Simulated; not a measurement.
# MoSeS (model structure): second-harmonic generation and kin

Aim: the second-order susceptibility of MoSeS (model structure), which has no centre of inversion. The cell was made here by substitution or stacking, whether or not such a phase is known.

Calculated with an electronic-structure code; DFT, PBE, plane-wave PAW, default files, scalar-relativistic, independent-particle optical response without local fields.

### Step 1. Starting point

The cell holds 3 atoms: 1 Mo, 1 Se and 1 S. Cell: a = 3.287 Å, b = 3.287 Å, c = 30.293 Å, α = 90.0°, β = 90.0°, γ = 120.0°. The S of the upper face replaced by Se in a single layer of MoS2. Vacuum lies along c. The height across the vacuum is the one that the program set for its solve, not the one typed.

Coordinates:

```cif
data_structure
_symmetry_space_group_name_H-M 'P 1'
_symmetry_Int_Tables_number 1
_cell_length_a 3.2865
_cell_length_b 3.2865
_cell_length_c 30.2928
_cell_angle_alpha 90.000
_cell_angle_beta 90.000
_cell_angle_gamma 120.000
_cell_volume 283.36
loop_
_atom_site_label
_atom_site_type_symbol
_atom_site_fract_x
_atom_site_fract_y
_atom_site_fract_z
_atom_site_occupancy
Mo1 Mo 0.00000 0.00000 0.31576 1
Se2 Se 0.66667 0.33333 0.36934 1
S3 S 0.66667 0.33333 0.26217 1
```

### Step 2. Relaxation

The structure was built or cut out here, so it is relaxed before any spectrum is computed.

This step: DFT, PBE, plane-wave PAW, default files, scalar-relativistic, relaxation.

Contents of input.yaml:

```yaml
crystal:
  lattice:
    - [3.28653159, 0.0, 0.0]
    - [-1.6432658, 2.84621985, 0.0]
    - [0.0, 0.0, 19.130296]
  atoms:
    - { symbol: Mo, position: [0.0, 0.0, 0.5] }
    - { symbol: Se, position: [0.66666667, 0.33333333, 0.5848495] }
    - { symbol: S, position: [0.66666667, 0.33333333, 0.4151505] }
  periodic: [true, true, false]
kpoints:
  mp_grid: { grid: [9, 9, 1] }
scf:
  occupations: { method: fermi_dirac, width: 0.05 }
hamiltonian:
  xc: pbe
  pseudopotentials: { kind: paw }
output:
  forces: true
  stress: true
relax:
  f_tol: 0.02
  max_steps: 50
  cell: {}
```

On the command line:

```console
$ dft run input.yaml --threads 4 --pin off --max-ram 8192MiB --backend cpu --events-out ev --progress --plain --runs-dir out
```

Numbers of over 12 decimals in the logs are rounded to 6 here.

Log:

```text
[...]
F+E_penalty+E_count = -11329.49428920 eV   max|allowed force component| = 7.649e-4 eV/Å   (the final SCF, on the basis selected at the relaxed cell)
  cell:  # Å, volume = 277.3052 Å³
    - [3.251203, 2.8557202184225276e-9, 0]
    - [-1.625602, 2.815624, 0]
    - [0, 0, 30.292784]
  atoms:
    - { symbol: Mo, position: [2.5331942538772792e-17, 0, 0.313821] }
    - { symbol: Se, position: [0.666667, 0.333333, 0.370072] }
    - { symbol: S, position: [0.666667, 0.333333, 0.263378] }
[key lines of the parts left out:]
SCF converged after 7 iterations
Free energy (F): -11329.494289 eV
Fermi energy:    -4.852072 eV
P = ½ c Tr σ = 0.0012 N/m
```

Elapsed: 18 s, on 4 threads of Intel Xeon Platinum 8259CL at 2.50GHz (Skylake/Cascade Lake), shared host; peak memory 0.64 GiB; 62 s of CPU time.

With the open boundary the program solves in a cell lengthened to 30.3 Å along the normal; volumes below are of that cell.

Step by step:

```tsv
step	energy less that of the first step (eV)	largest force component (eV/Å)	volume (Å³)
1	0.0000	2.2899	283.36
2	-0.0887	1.2235	277.65
3	-0.1159	0.1174	277.28
4	-0.1165	0.0340	277.27
5	-0.1166	0.0008	277.31
6*	-0.1164	0.0008	277.31
```

Relaxation steps marked * repeat the geometry before them on a plane-wave basis chosen anew for their cell, so energy and pressure can jump there.

The run keeps the 6 symmetry operations that it works with, so distortions that break them were not tested.

```tsv
cell as run	before	after	change
a (Å)	3.287	3.251	-1.1 %
b (Å)	3.287	3.251	-1.1 %
```

The atoms that moved most (Å, along periodic axes as changes of fractional coordinates times the final cell, across vacuum about the mean position):

```tsv
atom	dx	dy	dz	length
Mo1	0.000	0.000	-0.059	0.059
S3	0.000	0.000	0.036	0.036
Se2	0.000	0.000	0.022	0.022
```

Final coordinates:

```
Mo Se S
1.0
     3.25120    0.00000    0.00000
    -1.62560    2.81562    0.00000
     0.00000    0.00000   30.29278
Mo Se S
1 1 1
Direct
  0.00000 0.00000 0.31382
  0.66667 0.33333 0.37007
  0.66667 0.33333 0.26338
```

The relaxation ends with a largest force component of 7.6e-4 eV/Å.

### Step 3. Ground state and bands

The self-consistent density comes first; it also tells whether there is a gap, which decides the occupations and the need for a Drude term.

This step: DFT, PBE, plane-wave PAW, default files, scalar-relativistic, ground state.

Contents of input.yaml:

```yaml
crystal:
  lattice:
    - [3.2512030372, 2.9e-09, 0.0]
    - [-1.6256015211, 2.8156244216, 0.0]
    - [0.0, 0.0, 30.2927842018]
  atoms:
    - { symbol: Mo, position: [0.0, 0.0, 0.313820832] }
    - { symbol: Se, position: [0.6666666667, 0.3333333333, 0.370071588] }
    - { symbol: S, position: [0.6666666667, 0.3333333333, 0.2633775242] }
  periodic: [true, true, false]
kpoints:
  mp_grid: { grid: [9, 9, 1] }
  band_path:
    path:
      - [0.0, 0.0, 0.0]
      - [0.5, 0.0, 0.0]
      - [0.33333333, 0.33333333, 0.0]
      - [0.0, 0.0, 0.0]
    npoints: 20
scf:
  occupations: { method: fermi_dirac, width: 0.05 }
  n_extra_bands: 7
hamiltonian:
  xc: pbe
  pseudopotentials: { kind: paw }
output:
  forces: true
  stress: true
  populations: true
  write_bands: true
  write_density: true
  write_potential: true
  elf: true
  volumetric_format: npy
```

Log:

```text
[...]
Crystal: 3 atoms, lattice volume = 277.305 Å³
Basis set: ecut = 420 eV, 5525 PW (Γ), exchange–correlation on 48×48×432 points (8 copies of the dense FFT grid, shifted against one another)
Bands: 25, of which v1, the nominal top of the filled ones, is band 18 counted from 1 (17 counted from 0)
[...]
k-points: 12 of 81 (time reversal used)
[...]
SCF 1 converged in 9 iterations: F = -11329.494289 eV  dr2 = 6.07e-8
[...]
SCF converged after 9 iterations
Free energy (F): -11329.494289 eV
[...]
Fermi energy:    -4.852174 eV
[...]
```

Run time: 10 s. Hardware: 4 threads; peak memory 0.73 GiB.

Numbers from this step:

```
free energy                  : -11329.4943 eV
Fermi energy                 : -4.852 eV
gap by band count            : 1.555 eV
electrons                    : 36
symmetry operations          : 6
gap on the path              : 1.555 eV
least direct gap on the path : 1.567 eV
```

There is a gap, 1.55 eV on the path.

### Step 4. Spectrum

With the density converged, the vertical transitions are summed over the zone.

This step: DFT, PBE, plane-wave PAW, default files, scalar-relativistic, independent-particle optical response without local fields.

input.yaml, the sections that differ from step 3:

```yaml
kpoints:
  mp_grid: { grid: [9, 9, 1] }
scf:
  occupations: { method: fixed }
output:
  optics:
    e_range: [0, 12]
    de: 0.05
    sigma: 0.15
    nscf_kmesh: { grid: [18, 18, 1] }
    bands: { spectra_wanted_up_to: 12 }
# crystal, hamiltonian: as in step 3
```

Log:

```text
[...]
Crystal: 3 atoms, lattice volume = 277.305 Å³
Basis set: ecut = 420 eV, 5525 PW (Γ)
Bands: 22, of which v1, the nominal top of the filled ones, is band 18 counted from 1 (17 counted from 0)
Symmetry: 6 space group operations
[...]
k-points: 12 of 81 (time reversal used)
[...]
SCF iter   1: F=—  HF=-11329.496092 eV  |F-HF|=—  |Δ(HF+E_count)|=         —  Δρ=2.90e-3  dr2=1.42e-1  ethr=1.77e-3  ⟨swp⟩=7.5  Hψ=1453  notcnv=0  defer=23
[...]
SCF iter  12: F=-11329.494270 eV  HF=-11329.494270 eV  |F-HF|=2.18e-11  |Δ(HF+E_count)|=  4.73e-11  Δρ=3.53e-8  dr2=3.13e-12  ethr=1.00e-12  ⟨swp⟩=9.8  Hψ=1694  notcnv=0
SCF 1 converged in 12 iterations: F = -11329.494270 eV  dr2 = 3.13e-12
[...]
NSCF: frozen V_eff on 37 k-points
[...]
output.optics: what the bands over the 53 summed would add to eps1, eps2 and the energy-loss function is held between a lower and an upper bound (7 Lanczos steps). eps1, eps2 and their loss function (loss_summed_bands) are given on every row as the summed bands alone make them. Along an axis, on a row where the two bounds hold the loss function to about 1 % of the greater of itself and 0.5 % of |1/eps|, its cell (loss_completed) is given, with the completed eps1 and eps2 that it is formed of (a cell that is left empty reads nan in the table and null in the record). The two bounds hold it so along every axis on all 241 rows up to 12.000 eV. [rest of the remark cut]
SCF converged after 12 iterations
Free energy (F): -11329.494270 eV
[...]
Internal energy: -11329.494270 eV  (E = F + TS)
E sigma→0 (E₀):  -11329.494270 eV
Fermi energy:    -5.644345 eV
[...]
--- Band table (eV; the first three rows and the last of 12) ---
  k-point 0: bands = [... 14 lower, -7.5325, -6.8420, -6.8420, -5.6443, -2.8438, -2.8438, -2.5213, -2.5213]
  k-point 1: bands = [... 14 lower, -7.9099, -7.0589, -6.7230, -5.7230, -3.1800, -3.0251, -2.7996, -2.5235]
  k-point 2: bands = [... 14 lower, -7.9410, -7.1736, -6.9415, -6.1454, -3.6995, -3.2217, -2.9529, -2.0388]
  k-point 11: bands = [... 14 lower, -9.0929, -8.5169, -7.7341, -5.6561, -4.0894, -2.8072, -2.3469, -1.0583]
```

The job ended after 47 s (4 threads; peak memory 1.4 GiB).

Numbers from this step:

```
static polarisability along x                         : 7.977 Å
onset (0.5 % absorbance, or the direct gap if higher) : 1.567 eV
strongest absorbance peak                             : 2.922 eV
peak absorbance                                       : 23.52 %
least direct gap on the mesh                          : 1.567 eV
bands summed                                          : 53
spectra valid up to                                   : 16.06 eV
program's estimate of the k-sum error in Im epsilon   : 0.05 %
electrons in the f-sum                                : 20.29
```

The absorbance of the free sheet, E ∥ x or y by photon energy; read off at these points:

```tsv
photon energy (eV)	absorbance of the free sheet, E ∥ x or y (%)
1.000	0
1.250	0.00558
1.500	1.21
1.750	4.56
2.000	5.19
2.250	10.1
2.500	18.1
2.750	18.1
2.900	23.4
3.000	21.9
3.250	14.2
3.500	17.9
3.550	18.1
3.750	16.1
4.000	17.7
4.250	16.2
4.500	13.0
4.750	15.8
4.850	16.8
5.000	15.5
5.250	12.0
5.500	14.7
5.750	14.9
5.850	15.2
6.000	15.1
6.250	11.8
6.500	10.5
6.750	7.65
7.000	7.86
7.250	8.09
7.500	6.40
7.750	3.73
8.000	4.94
8.250	6.30
8.500	7.72
8.750	8.14
9.000	8.42
9.250	9.51
9.500	10.4
9.750	12.7
10.000	16.2
10.100	16.5
10.250	16.3
10.500	15.2
10.750	14.8
11.000	14.1
11.250	13.9
11.500	12.2
11.750	11.3
12.000	10.4
```

The most distinct maxima of the absorbance of the free sheet, E ∥ x or y lie at 2.90, 3.55, 4.85, 5.85 and 10.10 eV, the highest at 2.9 eV. 

### Step 5. Second-order susceptibility

Perturbation theory gives the static χ(2) as a third derivative of the energy, with local fields and without empty bands; it vanishes with a centre of inversion.

This step: DFT, PBE, plane-wave PAW, default files, scalar-relativistic, static second-order response by perturbation theory.

Edit input.yaml of step 4 so:

```diff
@@ -17,8 +17,3 @@
   pseudopotentials: { kind: paw }
-output:
-  optics:
-    e_range: [0, 12]
-    de: 0.05
-    sigma: 0.15
-    nscf_kmesh: { grid: [18, 18, 1] }
-    bands: { spectra_wanted_up_to: 12 }
+dielectric:
+  raman: true
```

Log:

```text
[...]
Crystal: 3 atoms, lattice volume = 277.305 Å³
Basis set: ecut = 420 eV, 5525 PW (Γ), exchange–correlation on 48×48×432 points (8 copies of the dense FFT grid, shifted against one another)
Bands: 22, of which v1, the nominal top of the filled ones, is band 18 counted from 1 (17 counted from 0)
[...]
k-points: 25 of 81 (irreducible under 2 space group operations, time reversal used)
[...]
SCF 1 converged in 12 iterations: F = -11329.494289 eV  dr2 = 1.00e-11
[...]
DFPT response loops at Γ: preconditioner auto → none (the input reference at scf.mixing.eps_inf says where Resta's filter doesn't serve); β = 0.50; Broyden in place of MSR1
[...]
Bands: 19, of which v1, the nominal top of the filled ones, is band 18 counted from 1 (17 counted from 0)
k-points: 171
[...]
SCF 1 converged in 8 iterations: F = -11329.484955 eV  dr2 = 2.27e-12
[...]
SCF converged after 12 iterations
Free energy (F): -11329.494289 eV
[...]
Fermi energy:    -5.644501 eV
[...]
ε∞ (high-frequency dielectric tensor):
[...]
α∞ (the layer's polarisability for a field applied outside it; Å, Gaussian; ε∞ is over the cell's 30.293 Å):
[...]
solved inside a basis spanned on kpoints, on 18×18×2 k-points transformed towards the longest dipole: ε∞ is read to err by 1.3e-2, Z* by 1.7e-2 e (field_mesh: kpoints solves on kpoints); Z* is corrected for what the basis lacks
[...]
```

Run time: 11 min. Hardware: 4 threads; peak memory 2.9 GiB.

Numbers from this step:

| Property | Result |
| --- | --- |
| largest chi(2) component at low energy | 16.11 nm pm/V |

Static second-order susceptibility; symmetry ties some of these components together, cell value times cell height. Chi2, by row:

```tsv
component	χ(2) (nm·pm/V)
xxy	16.11
xxz	-2.35
yyy	-16.11
yyz	-2.35
zzz	-0.1
```

### Step 6. Summary of results

* gap on the path: 1.55 eV
* least direct gap on the path: 1.57 eV
* static polarisability along x: 7.98 Å
* onset (0.5 % absorbance, or the direct gap if higher): 1.57 eV
* strongest absorbance peak: 2.92 eV
* peak absorbance: 23.5 %
* largest chi(2) component at low energy (second-order susceptibility): 16.1 nm pm/V

The largest component at low energy is 16.1 nm pm/V. In the base spectrum excitons and phonon-assisted transitions are missing, and so are local fields; PBE gaps are as a rule too small, which pulls the onset down and the polarisability up. In the base run ε includes the program's bounded estimate of what the bands above those summed add. In the base run the cell is 30.3 Å high, and the in-plane polarisability is (ε − 1) times that height over 4π; a run in another cell uses its own height.

[Logs are printed without paths, hosts, clocks, repeated set-up lines and the standing remarks that a program may print on its own settings, such as how far it seeks lower states.]

[Hosts, paths, dates, database ids (printed as entryN), source tags and the programs' standing remarks are cut or masked in the printed files.]
